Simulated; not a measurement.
# Charge state 0 of C_Mg in MgO (Fm-3m), part 2 of 2

How does the lattice of MgO (Fm-3m) respond to C_Mg at charge 0, and which states lie at the filling edge? The model is a cell of 54 host atoms with 1 Mg taken out and 1 C put in.

Plane-wave PAW DFT, r2SCAN; relaxation and single points of a defect supercell.

So far. Step 2 (Relaxation, r2SCAN): Among the atoms that came to bonding distance: O46–C51 1.24 Å (from 2.10).

## 3. Single point

Level of this step: plane-wave PAW DFT, r2SCAN; single point of a neutral defect supercell on the structure relaxed with r2SCAN; PAW set soft_1.

The relaxed structure is kept and the sampling changed to a 2×2×2 shifted mesh. This run also reports how far each state near the gap is spread.

The sampling is now a 2×2×2 shifted mesh.

Contents of q0.point/input.yaml:

```yaml
crystal:
  checkpoint: "../q0.relax.run"
  host: checkpoint
basis:
  ecutwfc: 500
  xc_grid: 2
hamiltonian:
  xc: r2scan
  pseudopotentials: { kind: paw, paw: { folder: soft_1 } }
kpoints:
  mp_grid: { grid: [2, 2, 2], shift: [0.5, 0.5, 0.5] }
scf:
  occupations: { method: fermi_dirac, width: 0.01 }
  max_iter: 80
output:
  forces: true
  eigenvalues: true
  charged_corrections:
    epsilon: 3.24
    static_epsilon: 10.37
    defect_position: [0.666667, 0.666667, 0.333333]
  eigenstates: { localisation: true }
  populations: true
  band_densities: [{ bands: [v1, v1] }, { bands: [c1, c1] }]
  write_density: true
  write_potential: true
  volumetric_format: npy
checkpoint:
  read: "../q0.relax.run"
  write: "../q0.point.run"
  compress: false
  write_wavefunctions: false
  write_every: 100000
```

Started as:

```console
$ dft run input.yaml --threads 4 --pin off --max-ram 7536MiB --backend cpu --events-out ev --progress --plain --runs-dir out
```

Numbers of over 12 decimals in the logs are rounded to 6 here.

Log:

```text
[...]
crystal.checkpoint: the structure is that of <dir>, a `relax` run, at its step 17: its result, under r2scan at a charge of 0 e; 54 atoms read, 0 with a starting moment; crystal.structure_sha256 for this input is
[...]
Crystal: 54 atoms, lattice volume = 502.776 Å³
Basis set: ecut = 500 eV, 12675 PW (Γ), exchange–correlation on 144×144×144 points (8 copies of the dense FFT grid, shifted against one another)
Bands: 267, of which v1, the nominal top of the filled ones, is band 213 counted from 1 (212 counted from 0)
Symmetry: 1 space group operations
[...]
k-points: 4 of 8 (time reversal used)
[...]
Stability of the state it starts from, as read at its close in the unpolarized treatment: not read negative (Ritz values of 1 − χ₀K, real part plus size of imaginary part, from 1.0 to 2.2, by its mixing steps under no symmetry)
[...]
SCF iter   7: F=-65770.194131 eV  HF=-65770.194131 eV  |F-HF|=1.00e-8  |Δ(HF+E_count)|=   2.19e-8  Δρ=2.69e-6  dr2=1.95e-8  dr2_τ=2.69e-9  ethr=2.35e-11  ⟨swp⟩=11.8  Hψ=6760  notcnv=0
SCF 1 converged in 7 iterations: F = -65770.194131 eV  dr2 = 1.95e-8
[...]
SCF converged after 7 iterations
Free energy (F): -65770.194131 eV
[...]
Internal energy: -65770.194131 eV  (E = F + TS)
E sigma→0 (E₀):  -65770.194131 eV
Fermi energy:    10.473184 eV
[...]
--- Forces (eV/Å), atoms counted from 1 ---
  atom   1  Mg     0.00456531     0.00120939     0.00097336
  atom   2  O     -0.01023262     0.00218893     0.00339690
  [... 18 atoms left out ...]
  atom  21  Mg    -0.00526572     0.01057843    -0.00103789
  [... 6 atoms left out ...]
  atom  28  O     -0.00069282    -0.01287233    -0.03385666
  [... 3 atoms left out ...]
  atom  32  O      0.00285675     0.00460136     0.00253109
  [... 1 atom left out ...]
  atom  34  O      0.00336700    -0.03021978    -0.00179734
  [... 2 atoms left out ...]
  atom  37  Mg    -0.00072336     0.00926293    -0.00621775
  [... 6 atoms left out ...]
  atom  44  O     -0.03640297    -0.01255498    -0.00029879
  [... 1 atom left out ...]
  atom  46  O      0.05153007     0.19297412     0.04344460
  [... 2 atoms left out ...]
  atom  49  Mg    -0.00410196     0.01229316    -0.00714414
  atom  50  O     -0.00173112    -0.03014036     0.00884999
  atom  51  C      0.01902725    -0.06004271     0.01451168
  [... 3 atoms left out ...]
  max |Σ_I F_I| component: 1.19e-2 eV/Å
--- Band table (eV) ---
[...]
[... further k-points left out ...]
--- Löwdin populations: 54 sites ---
  site symbol       q [e]
     0     Mg      8.4376
     1      O      7.4324
  [... 18 atoms left out ...]
    20     Mg      8.4323
  [... 6 atoms left out ...]
    27      O      7.3304
  [... 3 atoms left out ...]
    31      O      7.4331
  [... 1 atom left out ...]
    33      O      7.3419
  [... 2 atoms left out ...]
    36     Mg      8.4322
  [... 6 atoms left out ...]
    43      O      7.3295
  [... 1 atom left out ...]
    45      O      6.5766
  [... 2 atoms left out ...]
    48     Mg      8.4321
    49      O      7.3410
    50      C      3.8257
  [... 3 atoms left out ...]
  spilling = 0.008512 (of n_electrons = 426.000000)
--- Band densities, each state counted as filled ---
  window                                       electrons  max residual (eV)  cut levels
  bands: [v1, v1]                               2.000000             2.9e-9           0
  bands: [c1, c1]                               2.000000             1.2e-4           0
```

Run time: 69 s. Hardware: 4 threads of Arm Neoverse V1, shared host; peak memory 3.3 GiB; 4.5 min of CPU time.

Under r2SCAN at a 2×2×2 shifted mesh the largest force component on this structure is 0.19 eV/Å, so it isn't at rest in these settings.

From eigenstates.tsv, first k-point; energies on the run's zero. The participation number counts the atoms that a state is spread over, of 54; bands count from 0.

```csv
spin,band,energy (eV),occupation,participation,largest share on,share
both,207,7.242,2.00,17.3,O32,0.17
both,208,7.344,2.00,14.6,O32,0.21
both,209,7.374,2.00,11.1,O34,0.15
both,210,7.577,2.00,20.5,O32,0.12
both,211,7.721,2.00,5.1,O32,0.42
both,212,8.445,2.00,6.4,C51,0.31
both,213,12.346,0.00,2.7,C51,0.59
both,214,12.393,0.00,2.7,C51,0.59
both,215,13.725,0.00,48.5,Mg11,0.04
both,216,15.380,0.00,27.4,O46,0.10
both,217,15.888,0.00,46.2,O46,0.05
```

Under r2SCAN at the first k-point of a 2×2×2 shifted mesh, the highest filled state is spread over 6 of 54 atoms, and the lowest empty one, 3.90 eV above it, is spread over 3 of 54 atoms.

Löwdin populations of the atoms near the centre, and their excess over far atoms of the same element, which can also hold differences between inequivalent host sites (the log counts sites from 0):

```csv
atom,distance from the centre (Å),electrons,excess
C51,0.48,3.826,-
O46,1.73,6.577,-0.848
O44,2.23,7.330,-0.095
O28,2.24,7.330,-0.095
O50,2.24,7.341,-0.084
O34,2.24,7.342,-0.083
O32,2.24,7.433,0.008
Mg37,2.87,8.432,-0.004
```

Smooth density of the highest filled band in the ac plane at fractional y = 0.667, through the centre, with atoms of Mg and C within 0.45 Å of it.

Values in Å⁻³, 13 rows by 16 columns, each cell a mean:
```
0.00 0.00 0.00 0.00 0.00 0.00 0.00 0.00 0.00 0.00 0.00 0.00 0.00 0.00 0.00 0.00
0.00 0.00 0.00 0.00 0.00 0.00 0.00 0.00 0.00 0.00 0.00 0.00 0.00 0.00 0.00 0.00
0.00 0.00 0.00 0.00 0.00 0.00 0.00 0.00 0.00 0.00 0.00 0.00 0.00 0.00 0.00 0.00
0.00 0.00 0.00 0.00 0.00 0.00 0.00 0.00 0.00 0.00 0.00 0.00 0.00 0.00 0.00 0.00
0.00 0.00 0.00 0.00 0.00 0.00 0.00 0.00 0.00 0.00 0.00 0.00 0.00 0.00 0.00 0.00
0.00 0.00 0.00 0.00 0.00 0.00 0.00 0.00 0.00 0.00 0.00 0.00 0.00 0.00 0.00 0.00
0.00 0.00 0.00 0.00 0.00 0.00 0.00 0.00 0.00 0.01 0.01 0.00 0.00 0.00 0.00 0.00
0.00 0.00 0.00 0.00 0.00 0.00 0.00 0.00 0.01 0.12 0.29 0.08 0.00 0.00 0.00 0.00
0.00 0.00 0.00 0.00 0.00 0.00 0.00 0.00 0.00 0.07 0.52 0.53 0.08 0.00 0.00 0.00
0.00 0.00 0.00 0.00 0.00 0.00 0.00 0.00 0.00 0.00 0.06 0.19 0.09 0.01 0.00 0.00
0.00 0.00 0.00 0.00 0.00 0.00 0.00 0.00 0.00 0.00 0.00 0.01 0.01 0.00 0.00 0.00
0.00 0.00 0.00 0.00 0.00 0.00 0.00 0.00 0.00 0.00 0.00 0.00 0.00 0.00 0.00 0.00
0.00 0.00 0.00 0.00 0.00 0.00 0.00 0.00 0.00 0.00 0.00 0.00 0.00 0.00 0.00 0.00
```
Columns run along a (8.9 Å), rows up along c (8.9 Å). Atoms in or near the plane, at fractional coordinates: Mg at (0.00, 0.00), Mg at (0.01, 0.32), Mg at (0.00, 0.67), Mg at (0.33, 0.00), Mg at (0.34, 0.33), Mg at (0.34, 0.66), Mg at (0.66, 0.01), C at (0.70, 0.37), Mg at (0.65, 0.68).

Smooth density of the lowest empty band in the ac plane at fractional y = 0.667, through the centre, with atoms of Mg and C within 0.45 Å of it.

Ten steps, logarithmic in the rise over the least value, from '_' (-0.01 × 1e-1 Å⁻³) to '@' (8.75 × 1e-1 Å⁻³), each cell a mean:
```
__________________________________________________
__________________________________________________
__________________________________________________
__________________________________________________
__________________________________________________
__________________________________________________
__________________________________________________
__________________________________________________
__________________________________________________
__________________________________________________
__________________________......______..__________
________________________..::------..__......______
________________________..--==****++::__......____
________________________..::==##%%%%**::____..____
__________________________..--**%%@@@@**::________
____________________________::--==%%@@%%==..______
____________________________..::::++%%%%++::______
______________________________..::--++**++--..____
________________________________..::--==--::..____
____________________________________....::..______
__________________________________________________
__________________________________________________
__________________________________________________
__________________________________________________
```
Columns run along a (8.9 Å), rows up along c (8.9 Å). Atoms in or near the plane, at fractional coordinates: Mg at (0.00, 0.00), Mg at (0.01, 0.32), Mg at (0.00, 0.67), Mg at (0.33, 0.00), Mg at (0.34, 0.33), Mg at (0.34, 0.66), Mg at (0.66, 0.01), C at (0.70, 0.37), Mg at (0.65, 0.68).

Valence density in the ac plane at fractional y = 0.667, through the centre, with atoms of Mg and C within 0.45 Å of it. It is the smooth field of the valence electrons, not physical close to the nuclei.

Ten steps, logarithmic in the rise over the least value, from '_' (0 e/Å³) to '@' (25 e/Å³), each cell a mean:
```
@@##--________++%%%%==________::##%%**..______::**
====..________..--++--__________..--::__________..
__________________________________________________
__________________________________________________
__________________________________________________
..__________..::..__________..====..__________::::
**::________--**##==________::##%%**..______..++##
@@##..______--%%@@%%::______..##@@@@++________++@@
@@##--________++%%@@++________::####++________::**
====::________..==++--__________..--::__________..
__________________________________________________
__________________________________________________
______________________________........____________
..____________::::__________..::::::::..________..
**--________::**##++________..--==----::..____--**
@@##::______..##@@@@==________::====--::..____--%%
@@%%++________==%%@@**..________::----::..____..++
++**==__________--++==..__________..::....______..
__....____________________________________________
__________________________________________________
__________________________________________________
..__________..::::__________..====..__________::--
**::________--####==________..##%%##::______..++%%
@@**..______--%%@@%%::________**@@@@**________++@@
```
Columns run along a (8.9 Å), rows up along c (8.9 Å). Atoms in or near the plane, at fractional coordinates: Mg at (0.00, 0.00), Mg at (0.01, 0.32), Mg at (0.00, 0.67), Mg at (0.33, 0.00), Mg at (0.34, 0.33), Mg at (0.34, 0.66), Mg at (0.66, 0.01), C at (0.70, 0.37), Mg at (0.65, 0.68).

From the caveats of place-levels on the r2SCAN run of this state at a 2×2×2 shifted mesh, each cut to its opening words:

- charge 0: its alignment with the host at atomic sites is doubtful: the cell is too small to show whether the defect's potential has decayed: take a larger one
- charge 0: the far atoms show a dipole or second moment of the defect's charge, for which the correction takes or leaves out 0.175 eV: further moments aren't read, and [...]

## 4. What came out

```yaml
charge: 0
total_moment: none, the run has no spin polarisation
energy_gained_in_the_first_finished_relaxation_of_this_state_as_set_up: 2.40 eV, from the randomly displaced start
largest_displacement_from_the_ideal_sites: 0.48 Å
neighbours_of_c51: O 1.24, O 2.26, O 2.27, O 2.30, O 2.30, O 2.73, Mg 2.76, Mg 2.76, Mg 2.78, Mg 2.78 Å
move_of_c51_off_its_site: 0.48 Å
highest_filled_state_at_the_first_k_point: spread over 6 of 54 atoms
lowest_empty_state_at_the_first_k_point: 3.90 eV above it, spread over 3 of 54 atoms
```

What this shows: At charge 0 the cell relaxes by 2.40 eV from its start (a figure that depends in part on that start) in its first finished relaxation; after the last one (r2SCAN) atoms stand up to 0.48 Å from the ideal sites; at the first k-point the highest filled state is spread over 6 of 54 atoms and the lowest empty one lies 3.90 eV above it. place-levels (r2SCAN) holds charge 0 at 0 μB, and puts (+1/0) at 2.98 eV and (0/−1) at 4.17 eV above the valence top, with a gap of 5.68 eV. The energy fell by 2.399 eV from the randomly displaced start; against the sites as typed, C51 ends farthest off, by 0.48 Å, once the mean shift is taken out. Limits: the images are only 8.9 Å apart; r2SCAN makes the gap too small and tends to spread out bound carriers; force components of up to 0.19 eV/Å remain in a run at the final settings.

[Logs are printed without paths, hosts, clocks, repeated set-up lines and the standing remarks that a program may print on its own settings, such as how far it seeks lower states.]

[Hosts, paths, dates, database ids (printed as entryN), source tags and the programs' standing remarks are cut or masked in the printed files.]

[A defect's name tells the site on which it was built; relaxed atoms can leave that site.]

[For some hosts the program warned that the k-mesh of the response run may be too coarse for force constants and the static dielectric constant; such warnings are not shown here.]
